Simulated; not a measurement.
# The substitutional impurity Ir_W in Na2WO4 (Fd-3m) at charge −1, part 2 of 2

One charge state (−1) of a substitutional impurity in Na2WO4 (Fd-3m), run in a cell of 56 host atoms with 1 W taken out and 1 Ir put in.

Plane-wave PAW DFT, PBEsol; relaxation and single points of a defect supercell at fixed charge in a uniform background.

So far: Set-up; Geometry, PBEsol.

### Step 3. Levels and charges at this geometry

Level of this step: plane-wave PAW DFT, PBEsol; single point of a charged defect supercell on the structure relaxed with PBEsol.

The relaxed structure is kept and the sampling changed to a 2×2×2 shifted mesh. This run also reports how far each state near the gap is spread.

The sampling is now a 2×2×2 shifted mesh.

qm1.point/input.yaml reads:

```yaml
crystal:
  checkpoint: "../qm1.relax.run"
  host: checkpoint
total_charge: -1
basis:
  ecutwfc: 420
  xc_grid: 2
hamiltonian:
  xc: pbesol
kpoints:
  mp_grid: { grid: [2, 2, 2], shift: [0.5, 0.5, 0.5] }
scf:
  occupations: { method: fermi_dirac, width: 0.01 }
  max_iter: 60
output:
  forces: true
  eigenvalues: true
  charged_corrections:
    epsilon: 2.87
    static_epsilon: 6.09
    defect_position: [0.5, 0.5, 0.5]
  eigenstates: { localisation: true }
  populations: true
  band_densities: [{ bands: [v1, v1] }, { bands: [c1, c1] }]
  write_density: true
  write_potential: true
  volumetric_format: npy
checkpoint:
  read: "../qm1.relax.run"
  write: "../qm1.point.run"
  compress: false
  write_wavefunctions: false
  write_every: 100000
```

Run with:

```
$ dft run input.yaml --threads 4 --pin off --max-ram 7536MiB --backend cpu --events-out ev --progress --plain --runs-dir out
```

Numbers of over 12 decimals in the logs are rounded to 6 here.

The program printed:

```text
[...]
crystal.checkpoint: the structure is that of <dir>, a `relax` run, at its step 5: its result, under pbesol at a charge of -1 e; 56 atoms read, 0 with a starting moment; crystal.structure_sha256 for this input is
[...]
Crystal: 56 atoms, lattice volume = 755.835 Å³
Basis set: ecut = 420 eV, 14771 PW (Γ), exchange–correlation on 128×128×128 points (8 copies of the dense FFT grid, shifted against one another)
Bands: 282, of which v1, the nominal top of the filled ones, is band 226 counted from 1 (225 counted from 0)
Symmetry: 1 space group operations
[...]
k-points: 4 of 8 (time reversal used)
[...]
Stability of the state it starts from, as read at its close in the unpolarized treatment: not read negative (Ritz values of 1 − χ₀K, real part plus size of imaginary part, from 1.0 to 1.1, by its mixing steps under no symmetry)
[...]
iter 1 solved again at ethr=4.78e-7 eV; its pass at ethr=3.10e-3 eV (dr2=2.16e-3 eV) is discarded
[...]
SCF iter   6: F=-125179.668128 eV  HF=-125179.668128 eV  |F-HF|=8.72e-9  |Δ(HF+E_count)|=   2.43e-8  Δρ=2.16e-6  dr2=4.56e-8  ethr=2.21e-11  ⟨swp⟩=7.0  Hψ=5948  notcnv=0
SCF 1 converged in 6 iterations: F = -125179.668128 eV  dr2 = 4.56e-8
[...]
SCF converged after 6 iterations
Free energy (F): -125179.668128 eV
[...]
Internal energy: -125179.668128 eV  (E = F + TS)
E sigma→0 (E₀):  -125179.668128 eV
Fermi energy:    8.400820 eV
[...]
--- Forces (eV/Å), atoms counted from 1 ---
  atom   1  Na     0.00011561    -0.00011338     0.00037295
  atom   2  Na     0.00088483    -0.00027367    -0.00017574
  atom   3  Na    -0.00050954     0.00061566    -0.00053664
  atom   4  Na    -0.00024522     0.00116282     0.00069147
  [... 3 atoms left out ...]
  atom   8  Na     0.00068738    -0.00040531    -0.00009508
  [... 2 atoms left out ...]
  atom  11  Na    -0.00060994     0.00053624    -0.00031671
  [... 4 atoms left out ...]
  atom  16  Na     0.00004894     0.00007947    -0.00115276
  [... 7 atoms left out ...]
  atom  24  Ir     0.00841877     0.00508684     0.01169607
  [... 17 atoms left out ...]
  atom  42  O      0.00462025    -0.00312942    -0.00273955
  [... 4 atoms left out ...]
  atom  47  O     -0.00492186     0.00557174    -0.00374277
  [... 4 atoms left out ...]
  atom  52  O     -0.00047992    -0.00063121     0.00089086
  atom  53  O     -0.00680744    -0.00672035    -0.00540974
  [... 3 atoms left out ...]
  max |Σ_I F_I| component: 7.29e-5 eV/Å
--- Charged-cell corrections in eV (Makov–Payne, q = -1.000 e, ε = 2.870 of the electrons, 6.090 with the ions) ---
[...]
E_corr1          = +0.781392  (monopole, q²α_M/2εL)
  F Makov-Payne    = n/a  (the rows are of the electrons' constant alone; dft place-levels tells what screens the charge)
[...]
--- Band table (eV) ---
[...]
[... further k-points left out ...]
--- Löwdin populations: 56 sites ---
  site symbol       q [e]
     0     Na      8.2705
     1     Na      8.2673
     2     Na      8.2705
     3     Na      8.2705
  [... 3 atoms left out ...]
     7     Na      8.2705
  [... 2 atoms left out ...]
    10     Na      8.2705
  [... 4 atoms left out ...]
    15     Na      8.2705
  [... 7 atoms left out ...]
    23     Ir     15.3992
  [... 17 atoms left out ...]
    41      O      6.8749
  [... 4 atoms left out ...]
    46      O      6.8752
  [... 4 atoms left out ...]
    51      O      6.8756
    52      O      6.8749
  [... 3 atoms left out ...]
  spilling = 0.004773 (of n_electrons = 452.000000)
--- Band densities, each state counted as filled ---
  window                                       electrons  max residual (eV)  cut levels
  bands: [v1, v1]                               2.000000             2.8e-9           4
  bands: [c1, c1]                               2.000000             6.8e-5           0
```

The job ended after 54 s (4 threads of Arm Neoverse V1, shared host; peak memory 3.9 GiB).

Under PBEsol at a 2×2×2 shifted mesh the largest force component on this structure is 0.02 eV/Å.

States next to the filling edge at the first k-point, on the run's own zero (eigenstates.tsv). The participation number counts the atoms that a state is spread over, of 56; bands count from 0.

```tsv
spin	band	energy (eV)	occupation	participation	largest share on	share
both	220	4.447	2.00	11.6	O42	0.15
both	221	5.013	2.00	3.7	O53	0.31
both	222	5.021	2.00	4.1	O52	0.34
both	223	5.024	2.00	3.9	O52	0.34
both	224	7.843	2.00	3.7	Ir24	0.46
both	225	7.843	2.00	3.7	Ir24	0.46
both	226	8.957	0.00	4.3	Ir24	0.43
both	227	8.970	0.00	4.1	Ir24	0.44
both	228	8.970	0.00	4.1	Ir24	0.44
both	229	9.526	0.00	12.6	W23	0.22
both	230	9.526	0.00	12.7	W21	0.20
```

Under PBEsol at the first k-point of a 2×2×2 shifted mesh, the highest filled state is spread over 4 of 56 atoms, and the lowest empty one, 1.11 eV above it, is spread over 4 of 56 atoms.

Löwdin populations of the atoms near the centre, and their excess over far atoms of the same element, which can also hold differences between inequivalent host sites (the log counts sites from 0):

```tsv
atom	distance from the centre (Å)	electrons	excess
Ir24	0.01	15.399	-
O52	1.86	6.876	0.136
O47	1.87	6.875	0.135
O53	1.87	6.875	0.135
O42	1.87	6.875	0.135
Na8	3.72	8.271	0.003
Na4	3.72	8.271	0.003
Na16	3.72	8.270	0.003
```

Smooth density of the highest filled band in the ac plane at fractional y = 0.500, through the centre, with atoms of W and Ir within 0.45 Å of it.

Ten steps, logarithmic in the rise over the least value, from '0' (0.00 Å⁻³) to '9' (0.56 Å⁻³), each cell a mean:
```
00000000000000000000000000
00000000000000000000000000
00000000000000000000000000
00000000000000000000000000
00000000000000000000000000
00000000000000000000000000
00000000000000000000000000
00000000110011001110000000
00000000110245300110000000
00000000001488630000000000
00000000025789864100000000
00000000047998996200000000
00000000037889885100000000
00000000013589742000000000
00000000000367510000000000
00000000110023101110000000
00000000110000001100000000
00000000000000000000000000
00000000000000000000000000
00000000000000000000000000
00000000000000000000000000
00000000000000000000000000
00000000000000000000000000
00000000000000000000000000
```
Columns run along a (9.1 Å), rows up along c (9.1 Å). Atoms in or near the plane, at fractional coordinates: W at (0.00, 0.00), Ir at (0.50, 0.50).

Smooth density of the lowest empty band in the ac plane at fractional y = 0.500, through the centre, with atoms of W and Ir within 0.45 Å of it.

Values in Å⁻³, 13 rows by 16 columns, each cell a mean:
```
0.00 0.00 0.00 0.00 0.00 0.00 0.00 0.00 0.00 0.00 0.00 0.00 0.00 0.00 0.00 0.00
0.00 0.00 0.00 0.00 0.00 0.00 0.00 0.00 0.00 0.00 0.00 0.00 0.00 0.00 0.00 0.00
0.00 0.00 0.00 0.00 0.00 0.00 0.00 0.00 0.00 0.00 0.00 0.00 0.00 0.00 0.00 0.00
0.00 0.00 0.00 0.00 0.00 0.00 0.00 0.00 0.00 0.00 0.00 0.00 0.00 0.00 0.00 0.00
0.00 0.00 0.00 0.00 0.00 0.00 0.01 0.01 0.00 0.01 0.00 0.00 0.00 0.00 0.00 0.00
0.00 0.00 0.00 0.00 0.00 0.00 0.03 0.14 0.12 0.07 0.01 0.00 0.00 0.00 0.00 0.00
0.00 0.00 0.00 0.00 0.00 0.00 0.02 0.20 0.25 0.06 0.00 0.00 0.00 0.00 0.00 0.00
0.00 0.00 0.00 0.00 0.00 0.00 0.03 0.08 0.05 0.05 0.01 0.00 0.00 0.00 0.00 0.00
0.00 0.00 0.00 0.00 0.00 0.00 0.00 0.00 0.00 0.00 0.00 0.00 0.00 0.00 0.00 0.00
0.00 0.00 0.00 0.00 0.00 0.00 0.00 0.00 0.00 0.00 0.00 0.00 0.00 0.00 0.00 0.00
0.00 0.00 0.00 0.00 0.00 0.00 0.00 0.00 0.00 0.00 0.00 0.00 0.00 0.00 0.00 0.00
0.00 0.00 0.00 0.00 0.00 0.00 0.00 0.00 0.00 0.00 0.00 0.00 0.00 0.00 0.00 0.00
0.00 0.00 0.00 0.00 0.00 0.00 0.00 0.00 0.00 0.00 0.00 0.00 0.00 0.00 0.00 0.00
```
Columns run along a (9.1 Å), rows up along c (9.1 Å). Atoms in or near the plane, at fractional coordinates: W at (0.00, 0.00), Ir at (0.50, 0.50).

Electrostatic potential energy in the ac plane at fractional y = 0.500, through the centre, with atoms of W and Ir within 0.45 Å of it. With pseudopotentials it is smooth inside the atoms' cores, unlike the true potential.

Values in eV, 13 rows by 16 columns, each cell a mean:
```
-42 -19   5  10  10   9   8   8   9   8   9  10  11   8  -7 -38
 -3   4   9  11  10   9   8   8   9   8   8  10  11  10   6  -1
 10  10  11  11  10  10   9  10  10  10   9  10  11  11  11  10
 10  10  10  10  11  11  11  11  11  11  11  11  11  10  10  10
  9   8   8  10  11  11   9   6   6   9  11  12  10   9   8   9
  9   8   8  10  11  10  -1 -30 -35 -11   8  11  10   9   8   8
  9   8   9  10  11   9 -10 -45 -45 -26   7  11  10   9   8   9
  9   8   8  10  11  11   3 -17 -22  -3   9  11  10   8   8   8
  9   9   9  10  11  12  11   9   9  10  11  12  10   9   8   9
 10  10  10  11  11  11  11  11  11  11  11  11  11  10  10  10
  9  10  11  11  10   9   9   9   9   9   9  10  11  11  10   9
-15  -1   8  11  10   9   8   8   8   8   8  10  11  10   3 -11
-45 -25   4  10  10   9   9   9   9   9   9  10  11   8 -12 -43
```
Columns run along a (9.1 Å; values clipped at the 3rd and 97th percentile), rows up along c (9.1 Å). Atoms in or near the plane, at fractional coordinates: W at (0.00, 0.00), Ir at (0.50, 0.50).

### Step 4. A twin run

The first relaxation is repeated from another random start, with a change in its input.

qm1.try0/input.yaml reads:

```yaml
crystal:
  lattice:
    - [9.1091061, 0.0, 0.0]
    - [0.0, 9.1091061, 0.0]
    - [0.0, 0.0, 9.1091061]
  atoms:
    - { symbol: Na, position: [0.125, 0.375, 0.375] }
    - { symbol: Na, position: [0.125, 0.875, 0.875] }
[... 21 atom lines left out ...]
    - { symbol: Ir, position: [0.5, 0.5, 0.5] }
    - { symbol: O, position: [0.36328797, 0.13671203, 0.63671203] }
    - { symbol: O, position: [0.36328797, 0.63671203, 0.13671203] }
[... 5 atom lines left out ...]
    - { symbol: O, position: [0.63671203, 0.86328797, 0.63671203] }
[... 1 atom line left out ...]
    - { symbol: O, position: [0.13671203, 0.63671203, 0.36328797] }
    - { symbol: O, position: [0.63671203, 0.13671203, 0.36328797] }
[... 2 atom lines left out ...]
    - { symbol: O, position: [0.36328797, 0.86328797, 0.36328797] }
    - { symbol: O, position: [0.86328797, 0.36328797, 0.36328797] }
[... 2 atom lines left out ...]
    - { symbol: O, position: [0.38671203, 0.61328797, 0.61328797] }
[... 4 atom lines left out ...]
    - { symbol: O, position: [0.61328797, 0.38671203, 0.61328797] }
[... 4 atom lines left out ...]
    - { symbol: O, position: [0.61328797, 0.61328797, 0.38671203] }
    - { symbol: O, position: [0.38671203, 0.38671203, 0.38671203] }
[... 2 atom lines left out ...]
    - { symbol: O, position: [0.88671203, 0.88671203, 0.38671203] }
  host:
    repeats: [1, 1, 1]
    atoms:
      - { symbol: Na, position: [0.125, 0.375, 0.375] }
      - { symbol: Na, position: [0.125, 0.875, 0.875] }
      # ... 54 more atoms of the perfect host
total_charge: -1
basis:
  ecutwfc: 420
  xc_grid: 2
hamiltonian:
  xc: pbesol
kpoints:
  mp_grid: { grid: [1, 1, 1], shift: [0.25, 0.25, 0.25] }
scf:
  occupations: { method: fermi_dirac, width: 0.2 }
  max_iter: 60
output:
  forces: true
  charged_corrections:
    epsilon: 2.87
    static_epsilon: 6.09
    defect_position: [0.5, 0.5, 0.5]
relax:
  f_tol: 0.02
  max_steps: 40
  random_displacement: { amplitude: 0.05, seed: 9394 }
```

The program printed:

```text
[...]
band count auto-derived: 292 (N_el = 452.0; filled up to band 226; 282 by the electrons, moments and atoms)
[...]
Crystal: 56 atoms, lattice volume = 755.835 Å³
Basis set: ecut = 420 eV, 14771 PW (Γ), exchange–correlation on 128×128×128 points (8 copies of the dense FFT grid, shifted against one another)
Bands: 292, of which v1, the nominal top of the filled ones, is band 226 counted from 1 (225 counted from 0)
Symmetry: 1 space group operations
k-points: 1
[...]
SCF iter   1: F=—  HF=-125179.199687 eV  |F-HF|=—  |Δ(HF+E_count)|=         —  Δρ=2.03e-2  dr2=4.66e0  ethr=1.77e-3  ⟨swp⟩=5.0  Hψ=1073  notcnv=0  defer=5
[...]
SCF iter  11: F=-125177.909966 eV  HF=-125177.909967 eV  |F-HF|=9.37e-7  |Δ(HF+E_count)|=   7.00e-7  Δρ=1.36e-5  dr2=1.35e-6  ethr=2.21e-9  ⟨swp⟩=3.0  Hψ=650  notcnv=0
SCF 1 converged in 11 iterations: F = -125177.909966 eV  dr2 = 1.35e-6
[...]
relax step   1: F+E_penalty+E_count = -125177.90996624 eV  Δ(F+E_penalty+E_count) = +0.000e0 eV  max|allowed force component| = 4.783e0 eV/Å  Δτ_max = 0.0000 Å  (11 SCF iters, dr2 threshold 1.00e-5 eV, accepted)
[...]
relax step   2: F+E_penalty+E_count = -125179.58692106 eV  Δ(F+E_penalty+E_count) = -1.677e0 eV  max|allowed force component| = 9.932e-1 eV/Å  Δτ_max = 0.0923 Å  (8 SCF iters, dr2 threshold 1.00e-4 eV, accepted)
[...]
relax step   5: F+E_penalty+E_count = -125179.78722388 eV  Δ(F+E_penalty+E_count) = -1.852e-3 eV  max|allowed force component| = 8.984e-3 eV/Å  Δτ_max = 0.0302 Å  (11 SCF iters, accepted)
[...]
[... 5 atoms left out ...]
  atom  32  O     -0.00076576    -0.00328062     0.00049785
  [... 1 atom left out ...]
  atom  34  O      0.00067090    -0.00163021    -0.00125477
  atom  35  O     -0.00000974    -0.00143867    -0.00069502
  [... 6 atoms left out ...]
  atom  42  O     -0.00361362     0.00472618     0.00604346
  [... 4 atoms left out ...]
  atom  47  O      0.00190405    -0.00321060     0.00471751
  [... 4 atoms left out ...]
  atom  52  O      0.00592089     0.00714409    -0.00510435
  atom  53  O      0.00009019    -0.00319183    -0.00027067
  [... 3 atoms left out ...]
  max |Σ_I F_I| component: 2.34e-5 eV/Å
--- Charged-cell corrections in eV (Makov–Payne, q = -1.000 e, ε = 6.090) ---
[...]
E_corr1          = +0.368242  (monopole, q²α_M/2εL)
[...]
--- Band table (eV) ---
[...]
--- Relaxed structure (5 steps of the walk, 5 accepted, 0 SCFs on fresh bases) ---
  F+E_penalty+E_count = -125179.78722388 eV   max|allowed force component| = 8.984e-3 eV/Å
  atoms:
    - { symbol: Na, position: [0.129175, 0.376615, 0.377009] }
    - { symbol: Na, position: [0.126171, 0.873587, 0.874217] }
    [... 21 atoms left out ...]
    - { symbol: Ir, position: [0.499764, 0.499510, 0.498219] }
    - { symbol: O, position: [0.361144, 0.132983, 0.638804] }
    - { symbol: O, position: [0.361070, 0.638745, 0.132871] }
    [... 5 atoms left out ...]
    - { symbol: O, position: [0.639271, 0.866253, 0.638933] }
    [... 1 atom left out ...]
    - { symbol: O, position: [0.133497, 0.638555, 0.361016] }
    - { symbol: O, position: [0.638914, 0.133300, 0.361236] }
    [... 6 atoms left out ...]
    - { symbol: O, position: [0.382412, 0.614438, 0.621184] }
    [... 4 atoms left out ...]
    - { symbol: O, position: [0.618158, 0.384991, 0.620842] }
    [... 4 atoms left out ...]
    - { symbol: O, position: [0.619521, 0.615510, 0.379459] }
    - { symbol: O, position: [0.380934, 0.383215, 0.379077] }
    [... 3 atoms left out ...]
[key lines of the parts left out:]
SCF converged after 11 iterations
Free energy (F): -125179.787224 eV
Fermi energy:    8.259499 eV
```

Run time: 62 s. Hardware: 4 threads; peak memory 1.5 GiB; 3.9 min of CPU time.

The run converged with other settings, drawn as a test and not checked for convergence; the results below rest on the first set.

What was changed: wide smearing.

Its energy stands 0.119 eV below that of the sound run, in free energy, which holds the smearing's entropy term.

From the caveats of place-levels on the PBEsol run of this state at a 2×2×2 shifted mesh, each cut to its opening words:

- charge −1: its alignment with the host at atomic sites is doubtful: the mean over the far sites moves by -0.0508 eV from their farther parts to their nearer, more than [...]
- charge −1: its displacements don't fall off away from the defect: farther atoms stand 0.024 Å off the host's places

### Step 5. What came out

- charge: −1
- total moment: none, the run has no spin polarisation
- energy gained in the first finished relaxation of this state as set up: 2.10 eV, from the randomly displaced start
- largest displacement from the ideal sites: 0.08 Å
- neighbours of Ir24: O 1.87, O 1.87, O 1.87, O 1.87, Na 3.72, Na 3.72, Na 3.72, Na 3.72, Na 3.72, Na 3.72, Na 3.72, Na 3.72, Na 3.72, Na 3.72 Å
- correction by place-levels, image charge and alignment (PBEsol): 0.36 eV
- move of Ir24 off its site: 0.00 Å
- highest filled state at the first k-point: spread over 4 of 56 atoms
- lowest empty state at the first k-point: 1.11 eV above it, spread over 4 of 56 atoms

What this shows: At charge −1 the cell relaxes by 2.10 eV from its start (a figure that depends in part on that start) in its first finished relaxation; after the last one (PBEsol) atoms stand up to 0.08 Å from the ideal sites; at the first k-point the highest filled state is spread over 4 of 56 atoms and the lowest empty one lies 1.11 eV above it. place-levels (PBEsol) holds charge −1 at 0 μB, and puts (0/−1) at 3.48 eV and (−1/−2) at 5.30 eV above the valence top, with a gap of 4.98 eV. The energy fell by 2.104 eV from the randomly displaced start; against the sites as typed, O42 ends farthest off, by 0.08 Å, once the mean shift is taken out. Against a neutral run at the same places, place-levels reads the difference in charge as narrow (0.91 Å where it is widest against the cell, wide from 1.58 Å); the carrier so read can be that of either run. Limits: PBEsol makes the gap too small and tends to spread out bound carriers; spin–orbit coupling, which can matter with heavy atoms, is left out.

[Logs are printed without paths, hosts, clocks, repeated set-up lines and the standing remarks that a program may print on its own settings, such as how far it seeks lower states.]

[Hosts, paths, dates, database ids (printed as entryN), source tags and the programs' standing remarks are cut or masked in the printed files.]

[A defect's name tells the site on which it was built; relaxed atoms can leave that site.]

[For some hosts the program warned that the k-mesh of the response run may be too coarse for force constants and the static dielectric constant; such warnings are not shown here.]
